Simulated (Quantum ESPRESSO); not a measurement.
# Monolayer GeSe, strain +4 %: surface electronic structure, part 4 of 6

How far below the vacuum do the levels of monolayer GeSe, strain +4 % lie, and where along the normal do they sit?

Quantum ESPRESSO 7.5; DFT, PBEsol, plane waves, ultrasoft GBRV pseudopotentials, scalar-relativistic.

So far: Set-up; Relaxation; Self-consistent run; Planar potential and vacuum level; Projected DOS and spectra.

### Step 5. Projected DOS and spectra (continued)

Maxima picked by a test of local sharpness, so broad peaks and shoulders can be missing; peaks within 0.45 eV of a curve's cut are left out. Valence peaks, by row:

```
photon energy (eV)  binding energy (eV)  height (% of the maximum within 13 eV)  main shell  its share (%)
              21.2                7.551                                   23.02       Se 4p          96.53
              21.2                3.001                                   98.07       Se 4p          84.87
              21.2                2.151                                     100       Se 4p          88.68
              21.2               0.6011                                   89.19       Se 4p          85.65
                60                12.55                                     100       Se 4s           76.5
                60                7.551                                   95.25       Ge 4s          68.12
                60                3.001                                   79.17       Se 4p          67.01
                60                2.151                                   78.07       Se 4p           72.4
                60               0.6011                                   92.47       Se 4p          52.65
               150                 12.6                                     100       Se 4s           57.8
               150                7.551                                   78.54       Ge 4s           53.7
               150                3.001                                   76.21       Se 4p          60.85
               150                2.151                                   74.66       Se 4p          66.18
               150               0.6011                                   81.51       Se 4p          52.22
              1487                12.55                                   81.96       Se 4s          83.15
              1487                7.551                                   77.35       Ge 4s          62.42
              1487                3.001                                   93.09       Se 4p          72.59
              1487                2.151                                   92.51       Se 4p          77.82
              1487               0.6011                                     100       Se 4p          62.01
              9252                12.55                                     100       Se 4s          92.32
              9252                7.551                                   80.37       Ge 4s             77
              9252                3.001                                   42.94       Se 4p          65.03
              9252                2.201                                   42.33       Se 4p          69.75
              9252               0.6011                                   59.23       Se 4p          43.26
```

Shapes are the site's partial DOS without matrix elements, which overweights lines from ligand s bands. Table of intensity by emission energy less the core level's binding energy, zero at the valence-band maximum; read off at these points; 7 of 10 lines; values in % of the unpolarised maximum:

```
emission energy less the core level's binding energy (eV)  Ge K-beta valence  Ge K-beta valence, E along x  Ge K-beta valence, E along y  Ge K-beta valence, E along z  Ge L3-N1  Se K-beta valence  Se K-beta valence, E along x
                                                    -24.0              0.762                         0.755                         0.746                         0.786     0.364              0.675                         0.665
                                                    -23.0              0.904                         0.896                         0.884                         0.932     0.436              0.767                         0.756
                                                    -22.0               1.04                          1.03                          1.02                          1.07     0.507              0.837                         0.827
                                                    -21.0               1.22                          1.21                          1.19                          1.26     0.599              0.929                         0.917
                                                    -20.0               1.47                          1.46                          1.43                          1.51     0.722               1.04                          1.03
                                                    -19.0               1.81                          1.81                          1.76                          1.87     0.894               1.19                          1.18
                                                    -18.0               2.32                          2.32                          2.25                          2.40      1.15               1.38                          1.36
                                                    -17.0               3.14                          3.14                          3.03                          3.26      1.56               1.62                          1.60
                                                    -16.0               4.60                          4.59                          4.41                          4.79      2.33               1.96                          1.93
                                                    -15.0               7.44                          7.41                          7.12                          7.79      4.14               2.44                          2.39
                                                    -14.0               12.8                          12.9                          12.3                          13.4      8.79               3.13                          3.06
                                                    -13.0               18.8                          19.5                          17.7                          19.4      13.3               3.93                          3.87
                                                    -12.6               19.5                          20.4                          18.2                          20.1      12.9               4.25                          4.21
                                                    -12.0               17.8                          18.8                          16.3                          18.3      10.5               4.76                          4.77
                                                    -11.0               12.0                          12.7                          11.1                          12.2      8.34               6.07                          6.19
                                                    -10.0               9.00                          9.37                          8.67                          8.96      11.9               8.65                          8.98
                                                     -9.0               8.95                          9.24                          8.99                          8.61      28.1               13.8                          14.5
                                                     -8.0               11.2                          11.6                          11.5                          10.4      81.8               21.7                          22.7
                                                     -7.0               14.5                          15.2                          15.2                          13.3      87.0               26.3                          26.9
                                                     -6.0               20.8                          22.4                          21.9                          18.0      41.9               28.5                          28.9
                                                     -5.0               37.6                          42.3                          40.0                          30.4      18.3               39.3                          40.6
                                                     -4.0               71.1                          79.2                          73.0                          61.2      14.2               64.7                          66.2
                                                     -3.0               98.1                           104                          95.0                          95.3      14.7               92.0                          89.8
                                                     -2.8               99.6                           105                          96.2                          98.2      14.4               95.4                          92.5
                                                     -2.6               99.9                           103                          96.6                          99.8      14.3               97.9                          94.3
                                                     -2.0               96.0                          91.8                          94.6                           102      16.2               99.6                          95.3
                                                     -1.1               86.5                          62.3                          89.3                           108      34.0               88.9                          83.8
                                                     -1.0               84.9                          59.0                          88.1                           108      36.0               86.9                          81.6
                                                      0.0               54.9                          31.3                          57.4                          76.0      24.4               58.3                          51.4
                                                      1.0               25.6                          16.0                          26.5                          34.4      6.00               30.3                          26.5
```

Window up to 5.0 eV. Shell moments, by row:

```
element  shell  occupied states an atom  centre of occupied part (eV)  rms width of occupied part (eV)  centre up to the window's top (eV)  rms width up to the window's top (eV)
     Ge     3d                       10                        -24.16                           0.3418                              -24.16                                 0.3788
     Ge     4s                    1.862                        -6.416                            3.326                              -5.893                                  3.896
     Ge     4p                    1.983                        -3.722                            3.717                              0.7028                                  4.121
     Se     4s                    1.795                        -11.72                            2.622                               -10.4                                  4.859
     Se     4p                    4.293                        -2.804                            2.198                               -1.31                                  3.335
```

Shapes are the site's partial DOS without matrix elements, which overweights lines from ligand s bands. Emission peaks, by row:

```
                        line  energy (eV)  height (%)
           Ge K-beta valence        -12.6       19.56
           Ge K-beta valence       -2.651         100
Ge K-beta valence, E along x       -12.55       20.43
Ge K-beta valence, E along x       -2.851       104.6
Ge K-beta valence, E along y        -12.7       18.19
Ge K-beta valence, E along y       -2.601       96.57
Ge K-beta valence, E along z       -12.65       20.11
Ge K-beta valence, E along z       -1.101         108
                    Ge L3-N1        -12.9       13.32
                    Ge L3-N1       -7.451         100
                    Ge L3-N1      -0.7011       38.87
           Se K-beta valence       -2.201         100
Se K-beta valence, E along x       -2.201       95.77
Se K-beta valence, E along y       -2.251       101.9
Se K-beta valence, E along z       -2.101       102.5
                    Se L3-N1        -12.6         100
                    Se L3-N1       -7.101       15.84
```

Recipe: projected DOS times atomic cross section and asymmetry factor (unpolarised light, 60° from the beam), occupied states only, a Lorentzian width of 0.2 eV growing by 0.08 eV per eV of binding energy, and a resolution of 0.3 eV. Each atom is damped by exp[−depth/(λ cos θ)], θ = 0° from the normal, λ from the universal curve. Curves are cut 10 eV under the photon energy, above any shell that the free atom's threshold puts out of reach, or at the lower edge of the window: 11.2 eV at 21.2 eV, 24.6 eV at 60 eV, 24.6 eV at 150 eV, 24.6 eV at 1486.7 eV and 24.6 eV at 9251.7 eV. Matrix elements of the solid and inelastic losses aren't modelled, nor non-dipole terms, which matter above 3 keV.

Share of each shell in the spectrum's area (%), by photon energy:

```
shell  21.2 eV  60 eV  150 eV  1486.7 eV  9251.7 eV
Ge 3d      0.0   82.6    93.7       61.4        8.7
Ge 4s      0.0    4.7     1.4        7.7       27.8
Ge 4p     12.7    1.4     0.6        3.9        4.0
Se 4s      0.0    5.5     1.9       10.7       40.7
Se 4p     87.3    5.8     2.3       16.2       18.8
```

Measured cost of this study's runs, whether or not they are used above (PBEsol, GeSe, 4 atoms, k-mesh 8×6×1, cutoff 544.2 eV), all on 4 MPI ranks of Arm Neoverse V1, shared host:

| program | run | wall time |
| --- | --- | --- |
| Quantum ESPRESSO's pw.x | SCF | 40 s |
| Quantum ESPRESSO's projwfc.x | projections | 1.3 s |

Each time is that of one step. Some steps read the files of earlier runs, which need not all be listed here.

[end of part 4 of 6]

[Logs are printed without paths, hosts, clocks, repeated set-up lines and the standing remarks that a program may print on its own settings, such as how far it seeks lower states.]

[Hosts, paths, dates, database ids (printed as entryN), source tags and the programs' standing remarks are cut or masked in the printed files.]

[Maps of the electrostatic potential energy from the unnamed code leave out the sawtooth potential of an applied field or a dipole correction, so their vacuum need not be flat; work functions include it.]
